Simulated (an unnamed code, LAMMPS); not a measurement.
# Liquid Na2CO3 at 1100 K (174 atoms): from LDA to hybrid functionals

Aim: see how levels and forces of liquid Na2CO3 at 1100 K (174 atoms) change from semilocal to hybrid functionals, and at what cost.

Calculated with the unnamed code; Kohn-Sham DFT, PBE, PAW (set soft_2), plane waves.

## 1. The starting structure

The cell holds 174 atoms: 29 C, 87 O and 58 Na. Cell: a = 13.697 Å, b = 13.697 Å, c = 13.697 Å, α = 90.0°, β = 90.0°, γ = 90.0°. 58 Na+, 29 CO3 2- placed at random, at 1.99 g/cm³; overlaps pushed apart, then 10 ps at 1500 K with harmonic planar carbonate ions with charges +1 on C and -1 on O; Joung-Cheatham ions (J. Phys. Chem. B 112, 9020 (2008)); charges of ions scaled by 0.8. Snapshot after 20 ps at 1100 K and fixed volume. The starting density is a measured one.

Limits known from the start: The network of bonds at the start is that of the classical potential that made the cell, and needn't be the one that DFT or experiment would give. Only the Γ point is sampled, in a cell whose shortest periodic width is 14 Å.

## 2. How the cell was made

A classical potential makes the cell.

This step: classical MD, harmonic planar carbonate ions with charges +1 on C and -1 on O; Joung-Cheatham ions (J. Phys. Chem. B 112, 9020 (2008)); charges of ions scaled by 0.8 (LAMMPS 22 Jul 2025 - Update 4).

in.lmp

```
# liquid Na2CO3
units real
atom_style full
boundary p p p
bond_style harmonic
angle_style harmonic
dihedral_style opls
improper_style harmonic
special_bonds lj 0 0 0.5 coul 0 0 0.75
read_data data.lmp
neigh_modify delay 0 every 1 check yes one 4000
comm_modify cutoff 12.0
timestep 0.5
thermo_style custom step time temp pe press density
thermo_modify norm yes
# push overlapping molecules apart
pair_style soft 2.6
pair_coeff * * 0.0
variable a equal ramp(1,60)
fix ad all adapt 1 pair soft a * * v_a
velocity all create 1500 57341 mom yes dist gaussian
fix lim all nve/limit 0.03
fix lan all langevin 1500 1500 50 57342 zero yes
thermo 1000
run 3000 post no
unfix ad
pair_style lj/cut/coul/long 9.0
pair_modify mix arithmetic tail yes
pair_coeff 1 1 0.0860 3.4000   # C
pair_coeff 2 2 0.1553 3.1660   # O
pair_coeff 3 3 0.3526 2.1595   # Na
kspace_style pppm 1.0e-4
thermo 100
minimize 1e-5 1e-3 300 3000
# [... 15 lines left out ...]
compute msd all msd com yes
thermo 5000
fix md all nvt temp 1100 1100 100
run 20000 post no
print "== T1100: mean square displacement over the hold $(c_msd[4]:%.2f) A^2"
unfix md
uncompute msd
write_dump all custom T1100.dump id type xs ys zs modify sort id
```

Command:

```console
$ lmp -in in.lmp -log none -nocite
```

Numbers of over 12 decimals in the logs are rounded to 6 here.

What it wrote:

```text
LAMMPS (22 Jul 2025 - Update 4)
Reading data file ...
  orthogonal box = (0 0 0) to (13.69749 13.69749 13.69749)
  174 atoms
  orthogonal box = (0 0 0) to (13.69749 13.69749 13.69749)
  87 bonds
  87 angles
  29 impropers
   Step          Time           Temp          PotEng         Press         Density
         0   0              1500           0.08531449     15178.546      1.9859995
      1000   500            1521.896       3.1967394      36954.38       1.9859995
      2000   1000           1510.0322      2.6001057      42823.766      1.9859995
      3000   1500           1314.7475      2.9670513      56306.115      1.9859995
[... 29 lines left out ...]
   Step          Time           Temp          PotEng         Press         Density
[... 4 lines left out ...]
   Step          Time           Temp          PotEng         Press         Density
[... 2 lines left out ...]
     25000   24000          1153.0241     -52.776935     -5363.8108      1.9859995
     30000   29000          1028.3995     -52.910746     -2896.2856      1.9859995
     35000   34000          1075.909      -52.654343      8935.178       1.9859995
     37000   36000          1048.6011     -52.901566      3170.7701      1.9859995
== T1100: mean square displacement over the hold 24.84 A^2
```

The input also reads data.lmp (atoms, bonds and types; not printed here).

## 3. Plane-wave single point

The first run fixes the reference, at a cutoff of 420 eV.

input.yaml

```yaml
crystal:
  lattice:
    - [13.69749, 0.0, 0.0]
    - [0.0, 13.69749, 0.0]
    - [0.0, 0.0, 13.69749]
  atoms:
    - { symbol: C, position: [0.2825, 0.21528, 0.88177] }
    - { symbol: O, position: [0.21869, 0.27806, 0.86024] }
    - { symbol: O, position: [0.25829, 0.14643, 0.93942] }
    - { symbol: O, position: [0.37326, 0.2223, 0.84658] }
    - { symbol: C, position: [0.70584, 0.29679, 0.52816] }
    - { symbol: O, position: [0.76314, 0.28848, 0.45488] }
    - { symbol: O, position: [0.74821, 0.31032, 0.60997] }
    - { symbol: O, position: [0.61168, 0.31981, 0.52471] }
    - { symbol: C, position: [0.33426, 0.50231, 0.98039] }
    - { symbol: O, position: [0.3749, 0.43167, 0.02285] }
    - { symbol: O, position: [0.31194, 0.48636, 0.88638] }
    - { symbol: O, position: [0.30862, 0.57478, 0.02605] }
    - { symbol: C, position: [0.47647, 0.84791, 0.61569] }
    - { symbol: O, position: [0.49021, 0.75583, 0.62483] }
    - { symbol: O, position: [0.40853, 0.88036, 0.56149] }
    - { symbol: O, position: [0.54597, 0.89331, 0.64668] }
    - { symbol: C, position: [0.96063, 0.66217, 0.23973] }
    - { symbol: O, position: [0.04564, 0.6304, 0.21346] }
    - { symbol: O, position: [0.95947, 0.69742, 0.31994] }
    - { symbol: O, position: [0.89294, 0.68188, 0.17953] }
    - { symbol: C, position: [0.07845, 0.37486, 0.55929] }
    - { symbol: O, position: [0.10282, 0.31506, 0.49767] }
    - { symbol: O, position: [0.12658, 0.42649, 0.61603] }
    - { symbol: O, position: [0.98531, 0.38837, 0.57522] }
    - { symbol: C, position: [0.42351, 0.48608, 0.618] }
    - { symbol: O, position: [0.49353, 0.51802, 0.56039] }
    - { symbol: O, position: [0.3415, 0.46054, 0.57652] }
    - { symbol: O, position: [0.43351, 0.49846, 0.70781] }
    - { symbol: C, position: [0.61558, 0.28648, 0.05588] }
    - { symbol: O, position: [0.52172, 0.26757, 0.04517] }
    - { symbol: O, position: [0.64439, 0.22872, 0.13076] }
    - { symbol: O, position: [0.65722, 0.28096, 0.96863] }
    [... 136 atom lines left out ...]
    - { symbol: Na, position: [0.95949, 0.99422, 0.6847] }
    - { symbol: Na, position: [0.48184, 0.23383, 0.50985] }
    - { symbol: Na, position: [0.18087, 0.4082, 0.96669] }
    - { symbol: Na, position: [0.70376, 0.81901, 0.61055] }
    - { symbol: Na, position: [0.75911, 0.08534, 0.14745] }
    - { symbol: Na, position: [0.40102, 0.69883, 0.4965] }
kpoints:
  mp_grid: { grid: [1, 1, 1] }
hamiltonian:
  xc: pbe
scf:
  occupations: { method: fixed }
output:
  forces: true
  stress: true
  populations: true
  dos:
    method: { smearing: { sigma: 0.08 } }
    de: 0.1
    projected: { site_lists: { C: [C], Na: [Na], O: [O] } }
  eigenvalues: true
  write_density: true
  write_potential: true
  volumetric_format: npy
```

Command:

```console
$ dft run input.yaml --threads 6 --pin off --max-ram 102400MiB --backend cuda --events-out ev --progress --plain --runs-dir out
```

What it wrote:

```text
Engine: dft, x86_64-unknown-linux-gnu
Pseudopotentials: kind: paw
Pseudopotential: C, paw, valence charge 4, recommended cutoff 420 eV (normal), C.paw
Pseudopotential: O, paw, valence charge 6, recommended cutoff 420 eV (normal), O.paw
Pseudopotential: Na, paw, valence charge 9, recommended cutoff 420 eV (normal), Na.paw
[... 5 lines on functional and potentials left out ...]
device memory: the entry about to start is reckoned to put 7.1 GiB on a device that reports 64.3 GiB free
GPU FFT provider: cuFFT
GPU libraries: cuBLAS 13.8.2, cuFFT 12.4.0, cuSOLVER 12.3.4
Crystal: 174 atoms, lattice volume = 2569.940 Å³
Basis set: ecut = 420 eV, 50181 PW (Γ), exchange–correlation on 192×192×192 points (8 copies of the dense FFT grid, shifted against one another)
Bands: 754, of which v1, the nominal top of the filled ones, is band 580 counted from 1 (579 counted from 0)
Symmetry: 1 space group operations
Space group: P1 (ITA 1), of the structure as read, at distance tolerance 1.4e-4 Å
k-points: 1
[... 7 lines on functional and potentials left out ...]
Initial density: superposition of atomic densities (neutral atoms: chi_scale 0, normalization atom), corrected by the library's trained network
Initial wavefunctions: pseudopotential atomic-orbital guess
GPU buffer pool allocated for 884736 grid points (all kernels)
GPU transforms: local potential and band sums: pruned to the plane-wave sphere, on 90×90×90
Functional: x = pbe(κ = 0.804, μ = 0.219515), c = pbe(β = 0.066725)
SCF iter   1: F=—  HF=-142895.358279 eV  |F-HF|=—  |Δ(HF+E_count)|=         —  Δρ=2.94e-3  dr2=4.88e-1  ethr=1.77e-3  ⟨swp⟩=5.0  Hψ=2524  notcnv=0  defer=172
preconditioner: auto → Resta (q_TF=auto, 2.390 Å⁻¹)  ε∞=2.4  [insulator: Δε(μ)=1.500 eV  Ē_g=20.087 eV  n_scr=618 (ndim 8)  ℏωp=23.7 eV  f_vac=0.258  ε∞_Penn≈2.4]
SCF iter   2: F=—  HF=-142895.281055 eV  |F-HF|=—  |Δ(HF+E_count)|=   7.72e-2  Δρ=1.60e-3  dr2=1.24e-1  ethr=4.21e-5  ⟨swp⟩=2.0  Hψ=1165  notcnv=0  defer=172
SCF iter   3: F=—  HF=-142895.291010 eV  |F-HF|=—  |Δ(HF+E_count)|=   9.95e-3  Δρ=9.90e-4  dr2=4.27e-2  ethr=1.07e-5  ⟨swp⟩=3.0  Hψ=912  notcnv=0  defer=172
SCF iter   4: F=—  HF=-142895.293280 eV  |F-HF|=—  |Δ(HF+E_count)|=   2.27e-3  Δρ=4.56e-4  dr2=6.69e-3  ethr=3.68e-6  ⟨swp⟩=3.0  Hψ=1105  notcnv=0  defer=172
SCF iter   5: F=—  HF=-142895.287844 eV  |F-HF|=—  |Δ(HF+E_count)|=   5.44e-3  Δρ=2.22e-4  dr2=1.25e-3  ethr=5.76e-7  ⟨swp⟩=2.0  Hψ=1196  notcnv=0  defer=171
SCF iter   6: F=—  HF=-142895.288256 eV  |F-HF|=—  |Δ(HF+E_count)|=   4.12e-4  Δρ=9.04e-5  dr2=2.07e-4  ethr=1.08e-7  ⟨swp⟩=3.0  Hψ=937  notcnv=0  defer=172
SCF iter   7: F=—  HF=-142895.288361 eV  |F-HF|=—  |Δ(HF+E_count)|=   1.05e-4  Δρ=4.28e-5  dr2=4.51e-5  ethr=1.79e-8  ⟨swp⟩=3.0  Hψ=929  notcnv=0  defer=172
SCF iter   8: F=—  HF=-142895.293775 eV  |F-HF|=—  |Δ(HF+E_count)|=   5.41e-3  Δρ=1.42e-5  dr2=5.90e-6  ethr=3.89e-9  ⟨swp⟩=3.0  Hψ=1335  notcnv=0  defer=166
SCF iter   9: F=—  HF=-142895.293784 eV  |F-HF|=—  |Δ(HF+E_count)|=   9.01e-6  Δρ=9.22e-6  dr2=2.10e-6  ethr=5.09e-10  ⟨swp⟩=3.0  Hψ=1128  notcnv=0  defer=170
SCF iter  10: F=—  HF=-142895.293785 eV  |F-HF|=—  |Δ(HF+E_count)|=   1.06e-6  Δρ=2.83e-6  dr2=2.33e-7  ethr=1.81e-10  ⟨swp⟩=3.0  Hψ=930  notcnv=0  defer=171
SCF iter  11: F=-142895.293785 eV  HF=-142895.293785 eV  |F-HF|=4.32e-8  |Δ(HF+E_count)|=   2.96e-7  Δρ=1.20e-6  dr2=4.27e-8  ethr=8.62e-12  ⟨swp⟩=18.0  Hψ=6223  notcnv=0
SCF 1 converged in 11 iterations: F = -142895.293785 eV  dr2 = 4.27e-8
  greatest PAW one-centre occupation: 0.999 electrons in one spin orbital (limit 2), on the Na atom at site 169 (counted from 0), in its partial waves of l = 0
WARN: The input density's exchange-correlation potential varies sharply where the density is thin. Do not read a vacuum level from v_tot or v_xc, or from such a field of the output density. On a cell that repeats whose density bears no net charge and no dipole along the vacuum's axis use v_es (v_loc + v_h of the components); [...]
SCF converged after 11 iterations
Free energy (F): -142895.293785 eV
Harris-Foulkes:  -142895.293785 eV  (|F-HF|=4.32e-8)
Internal energy: -142895.293785 eV  (E = F + TS)
E sigma→0 (E₀):  -142895.293785 eV
Fermi energy:    3.543659 eV
--- Per-component energies (eV) ---
  E_band       = -16415.318194
  E_kinetic    = 25092.232773
  E_local      = -131275.210477  (includes V_loc(G=0)·N_el)
  E_nonlocal   = 11690.235581
  E_hartree    = 48298.879904
  E_xc         = -10098.919596
  E_vxc        = -12850.459334  (∫ρ·V_xc dr)
  E_paw        = -31944.609644  (= ΣΔE_a)
  E_vpaw       = -5670.087602  (= ΣTr[D̂ρ^β])
  E_aug_tail   = 0.215888  (compensation charges beyond the density's cutoff)
  E_ewald      = -54658.118215
  E_smearing   = -0.000000  (= −TS)
  E_closure    = -0.000000  (closes the sum)
  Σ components = -142895.293785   (vs F -142895.293785, Δ=0.00e0)
--- Forces (eV/Å), atoms counted from 1 ---
  atom   1  C      2.75709709    -0.27423840    -0.50543022
  atom   2  O     -1.31549840     1.56982712    -1.09040418
  atom   3  O     -0.13612202    -1.77713574     1.04570079
  atom   4  O     -1.81161170    -0.22278215     1.01511840
  atom   5  C     -0.45426398     3.10197860    -0.81518257
  atom   6  O     -0.46042009    -1.20773155    -1.78327287
  atom   7  O      0.70506610    -1.09605070     2.99381528
  atom   8  O      1.14337108    -1.04401454    -1.43014560
  atom   9  C      0.11020571    -3.81118587    -4.22314116
  atom  10  O      1.24797793    -1.71336084     1.96386149
  atom  11  O      0.34496207     1.36408819     0.85118548
  atom  12  O     -1.97537882     4.70822273     2.18362206
  atom  13  C      0.77139780    -2.12173887    -1.25142828
  atom  14  O     -1.91835181    -3.74875859     0.18294134
[...]
atom 173  Na     0.35115375     0.55541454     0.23834268
  atom 174  Na     0.03012986    -0.37315537    -0.22443636
  max |Σ_I F_I| component: 2.04e-4 eV/Å
--- Stress (GPa, compression-positive) ---
        5.541387       0.748677       0.810768
        0.748678       6.590830       2.292949
        0.810767       2.292948       6.398486
  P = ⅓ Tr σ = 6.1769 GPa (61.769 kbar)
--- Band table (eV) ---
  k-point 0: bands = ["-49.8462", "-49.6562", "-49.6294", "-49.4027", [... 738 levels ...], "12.6130", "12.6362", "12.6498", "12.7018", "12.7481", "12.7668", "12.8127", "12.8524", "12.8560", "12.9041", "12.9491", "12.9766"]
--- Löwdin populations: 174 sites ---
  site symbol       q [e]
     0      C      3.3473
     1      O      6.6457
     2      O      6.6466
[...]
173     Na      8.2066
  spilling = 0.006944 (of n_electrons = 1160.000000)
```

Elapsed: 4.4 s, on 1 × NVIDIA H100 80GB HBM3 with 6 threads of AMD EPYC 7R13 (Zen 3), shared host; peak memory 1.4 GiB; 8.2 s of CPU time.

The column dr2 measures how far the density is from self-consistency, as an energy; F and HF (Harris–Foulkes) agree once it is small.

That memory is the host's; the program planned up to 7.1 GiB on the GPU.

The program notes that the exchange-correlation potential is rough where the density is thin.

Read from the output:

```
free energy                                      : -142895.2938 eV
free energy per atom                             : -821.2373 eV/atom
SCF cycles                                       : 11
pressure                                         : 6.177 GPa
r.m.s. force component                           : 2.368 eV/Å
longest force                                    : 12.94 eV/Å
Fermi energy                                     : 3.544 eV
gap (highest filled to lowest empty level) : 0.9234 eV
spilling of the projection                       : 0.006944
```

The r.m.s. force component of 2.4 eV/Å and the pressure of 6.2 GPa set the scale for the differences below.

[end of part 1 of 4]

[Logs are printed without paths, hosts, clocks, repeated set-up lines and the standing remarks that a program may print on its own settings, such as how far it seeks lower states.]

[Hosts, paths, dates, database ids (printed as entryN), source tags and the programs' standing remarks are cut or masked in the printed files.]
